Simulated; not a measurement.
# V_Br (site 1) in BaBr2 (Pnma), charge −1, part 2 of 2

How does the lattice of BaBr2 (Pnma) respond to V_Br (site 1) at charge −1, and which states lie at the filling edge? The model is a cell of 72 host atoms with 1 Br taken out.

Plane-wave PAW DFT, PBEsol; relaxation and single points of a defect supercell at fixed charge in a uniform background.

So far: Starting point; Relaxing the atoms, PBEsol.

## 3. Levels and charges at this geometry

Level of this step: plane-wave PAW DFT, PBEsol; single point of a charged defect supercell on the structure relaxed with PBEsol; PAW set soft_1.

Defect states can disperse in a cell of this size, so the energy is taken again at a 2×2×2 shifted mesh, on the relaxed structure. This run also reports how far each state near the gap is spread, and the spin density at the nuclei.

The sampling is now a 2×2×2 shifted mesh.

File qm1_M2.point/input.yaml:

```yaml
crystal:
  checkpoint: "../qm1_M2.relax.run"
  host: checkpoint
total_charge: -1
basis:
  ecutwfc: 420
  xc_grid: 2
hamiltonian:
  xc: pbesol
  pseudopotentials: { kind: paw, paw: { folder: soft_1 }, xc_functional: pbe }
kpoints:
  mp_grid: { grid: [2, 2, 2], shift: [0.5, 0.5, 0.5] }
magnetization:
  spin_polarized: true
  initial_magnetization: 2
  spin_locking: { lock_magnetization: hard }
scf:
  occupations: { method: fermi_dirac, width: 0.01 }
  max_iter: 60
output:
  forces: true
  eigenvalues: true
  charged_corrections:
    epsilon: [3.83, 3.85, 3.88]
    static_epsilon: [11.3, 10.17, 11.19]
    defect_position: [0.571488, 0.416667, 0.570229]
  eigenstates: { localisation: true }
  populations: true
  efg: {}
checkpoint:
  read: "../qm1_M2.relax.run"
  write: "../qm1_M2.point.run"
  compress: false
  write_wavefunctions: false
  write_every: 100000
```

The run is started by

```bash
$ dft run input.yaml --threads 8 --pin off --max-ram 15073MiB --backend cpu --events-out ev --progress --plain --runs-dir out
```

Numbers of over 12 decimals in the logs are rounded to 6 here.

Output:

```text
[...]
crystal.checkpoint: the structure is that of <dir>, a `relax` run, at its step 4: its result, under pbesol at a charge of -1 e; 71 atoms read, 0 with a starting moment; crystal.structure_sha256 for this input is
Ba: output.efg is read without spin–orbit coupling, which moves field gradients at and beside such atoms by some per cent and up to a factor of two; PAW files take it under magnetization.noncollinear and magnetization.spin_orbit
[...]
Crystal: 71 atoms, lattice volume = 2357.899 Å³
Basis set: ecut = 420 eV, 46151 PW (Γ), exchange–correlation on 240×200×144 points (8 copies of the dense FFT grid, shifted against one another)
Bands: 357, of which v1, the nominal top of the filled ones, is band 285 counted from 1 (284 counted from 0)
Symmetry: 1 space group operations
[...]
k-points: 4 of 8 (time reversal used)
[...]
Stability of the state it starts from, as read at its close in the collinear treatment: not read negative (Ritz values of 1 − χ₀K, real part plus size of imaginary part, from 1.1 to 2.4, by its mixing steps under no symmetry); [...]
Starting moments: Σ|m| = 2 μB on 71 of 71 sites; this step starts from the density that it was given
[...]
iter 1 solved again at ethr=2.68e-7 eV; its pass at ethr=3.10e-3 eV (dr2=1.53e-3 eV) is discarded
[...]
SCF iter   6: F=-269470.642269 eV  HF=-269470.642269 eV  |F-HF|=1.75e-10  |Δ(HF+E_count)|=   1.49e-7  Δρ=2.69e-7 (↑2.69e-7 ↓2.58e-7)  dr2=1.29e-8  dr2_m=3.96e-10  M=2.000 μB ∫|m|=2.098 μB  ethr=1.75e-11  ⟨swp⟩=7.6  Hψ=10733  notcnv=0
SCF 1 converged in 6 iterations: F = -269470.642269 eV  dr2 = 1.29e-8
[...]
SCF converged after 6 iterations
[...]
Magnetization: 2.0000 μB (286.0000 up, 284.0000 down)
Absolute magnetization: 2.1079 μB (∫|ρ↑−ρ↓|, with the PAW one-centre terms)
[...]
Per-site moments (μB) at R_I (Å): [(0.012505, 1.311725), (0.012502, 1.318617), (0.00891503, 1.312623), [... 68 left out ...]
Free energy (F): -269470.642269 eV
[...]
Internal energy: -269470.642268 eV  (E = F + TS)
E sigma→0 (E₀):  -269470.642268 eV
Entropy (-TS):   -0.000001 eV (-0.000 meV/atom)
Fermi energy:    8.611380 (↑ 8.773251, ↓ 6.422610) eV
[...]
--- Forces (eV/Å), atoms counted from 1 ---
  atom   1  Ba    -0.00941200    -0.00518722    -0.00091123
  atom   2  Ba     0.02139024     0.00005551    -0.01112728
  [... 3 atoms left out ...]
  atom   6  Br    -0.00172403     0.00323012    -0.00673232
  [... 4 atoms left out ...]
  atom  11  Br    -0.00270046     0.00770075    -0.00744008
  [... 3 atoms left out ...]
  atom  15  Ba     0.00765073    -0.01167095     0.01814339
  [... 2 atoms left out ...]
  atom  18  Br    -0.00225296     0.00222424    -0.00241006
  [... 4 atoms left out ...]
  atom  23  Br    -0.00066883    -0.00191268    -0.00381486
  [... 16 atoms left out ...]
  atom  40  Ba    -0.00477495     0.00015469    -0.00233689
  [... 3 atoms left out ...]
  atom  44  Br    -0.00323616    -0.00583852    -0.00229685
  [... 4 atoms left out ...]
  atom  49  Ba    -0.00684120    -0.00542277     0.00231538
  [... 2 atoms left out ...]
  atom  52  Ba     0.00092486     0.01744224    -0.00001192
  [... 3 atoms left out ...]
  atom  56  Br    -0.00712095    -0.00797537     0.00135517
  [... 15 atoms left out ...]
  max |Σ_I F_I| component: 1.43e-5 eV/Å
--- PAW observables at the nuclei: V_zz in 10²¹ V/m², potentials from the cell's mean, atoms counted from 1 ---
  [... 10 lines on atoms farther from the defect left out ...]
  atom   6  Br V_zz =    -4.037330   η = 0.6769   by run symmetry: allowed
            electrostatic potential = -4908.675049 V   contact ρ = 300928.607251 e/Å³   contact ρ_s (e/Å³): all electrons +0.286883, valence +0.289183
  [... 8 lines on atoms farther from the defect left out ...]
  atom  11  Br V_zz =    +3.946499   η = 0.9521   by run symmetry: allowed
[...]
atom  15  Ba V_zz =    +6.340032   η = 0.5530   by run symmetry: allowed
[...]
atom  18  Br V_zz =    -4.075580   η = 0.6555   by run symmetry: allowed
[...]
atom  23  Br V_zz =    +3.960577   η = 0.9475   by run symmetry: allowed
[...]
atom  40  Ba V_zz =    -4.653158   η = 0.4755   by run symmetry: allowed
[...]
atom  44  Br V_zz =    -4.430152   η = 0.7366   by run symmetry: allowed
[...]
atom  49  Ba V_zz =    +3.582313   η = 0.1174   by run symmetry: allowed
[...]
atom  52  Ba V_zz =    -4.559294   η = 0.4976   by run symmetry: allowed
[...]
atom  56  Br V_zz =    -4.469276   η = 0.7049   by run symmetry: allowed
[...]
F Makov-Payne    = n/a  (the rows are of the electrons' constant alone; dft place-levels tells what screens the charge)
[...]
--- Band table (eV; the first three rows and the last of 8) ---
[...]
[... further k-points left out ...]
--- Löwdin populations: 71 sites ---
  site symbol       q [e]    m [muB]
     0     Ba      8.3860     0.0014
     1     Ba      8.3862     0.0016
  [... 3 atoms left out ...]
     5     Br      7.6835     0.0037
  [... 4 atoms left out ...]
    10     Br      7.6772     0.0036
  [... 3 atoms left out ...]
    14     Ba      8.4318     0.0746
  [... 2 atoms left out ...]
    17     Br      7.6833     0.0038
  [... 4 atoms left out ...]
    22     Br      7.6773     0.0036
  [... 16 atoms left out ...]
    39     Ba      8.4361     0.0844
  [... 3 atoms left out ...]
    43     Br      7.6812     0.0028
  [... 4 atoms left out ...]
    48     Ba      8.4419     0.0860
  [... 2 atoms left out ...]
    51     Ba      8.4375     0.0863
  [... 3 atoms left out ...]
    55     Br      7.6813     0.0028
  [... 15 atoms left out ...]
  spilling = 0.013254 (of n_electrons = 570.000000)
```

Wall time 10 min (8 threads of Arm Neoverse N1, shared host); peak memory 9.8 GiB; 71 min of CPU time.

Reading the cycles: dr2 is the Hartree energy of the density residual (eV), the measure of convergence; HF is the Harris–Foulkes estimate of the energy, which meets the free energy F at convergence.

Under PBEsol at a 2×2×2 shifted mesh the largest force component on this structure is 0.02 eV/Å.

From eigenstates.tsv, first k-point; energies on the run's zero. The participation number counts the atoms that a state is spread over, of 71; bands count from 0.

| spin | band | energy (eV) | occupation | participation | largest share on | share |
| --- | --- | --- | --- | --- | --- | --- |
| down | 278 | 4.165 | 1.00 | 41.2 | Br47 | 0.05 |
| down | 279 | 4.178 | 1.00 | 42.3 | Br58 | 0.04 |
| down | 280 | 4.195 | 1.00 | 32.2 | Br45 | 0.09 |
| down | 281 | 4.213 | 1.00 | 41.0 | Br53 | 0.06 |
| down | 282 | 4.249 | 1.00 | 38.5 | Br53 | 0.06 |
| down | 283 | 4.267 | 1.00 | 39.7 | Br58 | 0.04 |
| down | 284 | 8.575 | 0.00 | 18.8 | Ba15 | 0.12 |
| down | 285 | 8.779 | 0.00 | 47.2 | Ba49 | 0.05 |
| down | 286 | 8.997 | 0.00 | 53.7 | Ba40 | 0.04 |
| down | 287 | 9.089 | 0.00 | 56.6 | Ba27 | 0.03 |
| down | 288 | 9.114 | 0.00 | 54.3 | Ba28 | 0.04 |
| up | 280 | 4.192 | 1.00 | 32.4 | Br45 | 0.09 |
| up | 281 | 4.210 | 1.00 | 41.7 | Br57 | 0.05 |
| up | 282 | 4.246 | 1.00 | 38.3 | Br53 | 0.06 |
| up | 283 | 4.264 | 1.00 | 39.5 | Br10 | 0.04 |
| up | 284 | 7.802 | 1.00 | 8.7 | Ba52 | 0.17 |
| up | 285 | 8.646 | 1.00 | 57.4 | Ba4 | 0.03 |
| up | 286 | 8.894 | 0.00 | 50.8 | Ba40 | 0.05 |
| up | 287 | 9.020 | 0.00 | 53.8 | Ba61 | 0.03 |
| up | 288 | 9.040 | 0.00 | 53.9 | Ba28 | 0.04 |
| up | 289 | 9.089 | 0.00 | 55.1 | Ba49 | 0.03 |
| up | 290 | 9.129 | 0.00 | 54.0 | Ba25 | 0.03 |

Under PBEsol at the first k-point of a 2×2×2 shifted mesh, the highest filled state is spin up, spread over 57 of 71 atoms, and the lowest empty one, 0.07 eV below it, is spin down, spread over 19 of 71 atoms.

Löwdin populations of the atoms near the centre, and their excess over far atoms of the same element, which can also hold differences between inequivalent host sites (the log counts sites from 0):

| atom | distance from the centre (Å) | electrons | excess |
| --- | --- | --- | --- |
| Ba49 | 3.02 | 8.442 | 0.056 |
| Ba52 | 3.09 | 8.438 | 0.052 |
| Ba40 | 3.11 | 8.436 | 0.050 |
| Ba15 | 3.21 | 8.432 | 0.046 |
| Br11 | 3.56 | 7.677 | -0.002 |
| Br23 | 3.57 | 7.677 | -0.002 |
| Br44 | 3.63 | 7.681 | 0.002 |
| Br56 | 3.63 | 7.681 | 0.002 |

The largest moments in the atoms' spheres: Ba49 0.05, Ba52 0.05, Ba40 0.05, Ba15 0.04, Ba28 0.01, Ba51 0.01 μB.

Isotropic hyperfine couplings from the contact spin densities (Fermi contact term with core polarisation, no dipolar part), the largest:

| atom | isotope | distance from the centre (Å) | contact spin density (e/Å³) | A (MHz) |
| --- | --- | --- | --- | --- |
| Ba52 | 137Ba | 3.09 | 1.58 | 58.7 |
| Ba40 | 137Ba | 3.11 | 1.53 | 56.5 |
| Ba49 | 137Ba | 3.02 | 1.50 | 55.4 |
| Ba15 | 137Ba | 3.21 | 1.09 | 40.3 |
| Br18 | 79Br | 3.74 | 0.290 | 24.1 |
| Br70 | 79Br | 9.47 | 0.287 | 23.9 |
| Br6 | 79Br | 3.75 | 0.287 | 23.9 |
| Br47 | 79Br | 6.47 | 0.248 | 20.7 |
| Br59 | 79Br | 6.47 | 0.245 | 20.4 |
| Br11 | 79Br | 3.56 | 0.242 | 20.1 |

From the caveats of place-levels on the PBEsol run of this state at a 2×2×2 shifted mesh, each cut to its opening words:

- charge −1 (2 μB): it parts from the run at its places by a charge that spreads by about 6.3 Å along one vector (2.5 Å or more is wide), by its potential at epsilon [3.83, 3.85, [...]
- charge −1 (2 μB): its displacements don't fall off away from the defect: farther atoms stand 0.028 Å off the host's places
- charge −1 (2 μB): its moments are held at its close (magnetization.spin_locking), by a field of 0.036 eV a Bohr magneton, and its energy and levels are of the state that this [...]

## 4. Results

| Item | Value |
| --- | --- |
| charge | −1 |
| total moment | 2.00 μB, locked in the input |
| energy over the lowest state of this charge, uncorrected | 0.20 eV |
| energy gained in the first finished relaxation of this state as set up | 0.34 eV, from the randomly displaced start |
| largest displacement from the ideal sites | 0.19 Å |
| atoms nearest to the centre | Ba 3.02, Ba 3.09, Ba 3.11, Ba 3.21, Br 3.56, Br 3.57, Br 3.63 Å |
| highest filled state at the first k-point | spin up, spread over 57 of 71 atoms |
| lowest empty state at the first k-point | 0.07 eV below it, spin down, spread over 19 of 71 atoms |

What this shows: At charge −1 the cell relaxes by 0.34 eV from its start (a figure that depends in part on that start) in its first finished relaxation; after the last one (PBEsol) atoms stand up to 0.19 Å from the ideal sites; at the first k-point the highest filled state is spread over 57 of 71 atoms and the lowest empty one lies 0.07 eV below it. place-levels (PBEsol) holds charge −1 at 0 μB (lowest) and 2 μB (0.18 eV over the lowest), and puts (0/−1) at 4.25 eV (with band filling) above the valence top, with a gap of 4.12 eV. Another run of this charge, with another spin or start, lies 0.20 eV lower under PBEsol at a 2×2×2 shifted mesh, a margin that sampling or further relaxation can turn. The energy fell by 0.339 eV from the randomly displaced start; against the sites as typed, Ba49 ends farthest off, by 0.19 Å, once the mean shift is taken out. Under PBEsol the spin or a carrier reads as spread out; as far as it is, those hyperfine couplings shrink as the cell grows and aren't those of a centre alone. Limits: PBEsol makes the gap too small and tends to spread out bound carriers; spin–orbit coupling, which can matter with heavy atoms, is left out.

[Logs are printed without paths, hosts, clocks, repeated set-up lines and the standing remarks that a program may print on its own settings, such as how far it seeks lower states.]

[Hosts, paths, dates, database ids (printed as entryN), source tags and the programs' standing remarks are cut or masked in the printed files.]

[A defect's name tells the site on which it was built; relaxed atoms can leave that site.]

[For some hosts the program warned that the k-mesh of the response run may be too coarse for force constants and the static dielectric constant; such warnings are not shown here.]
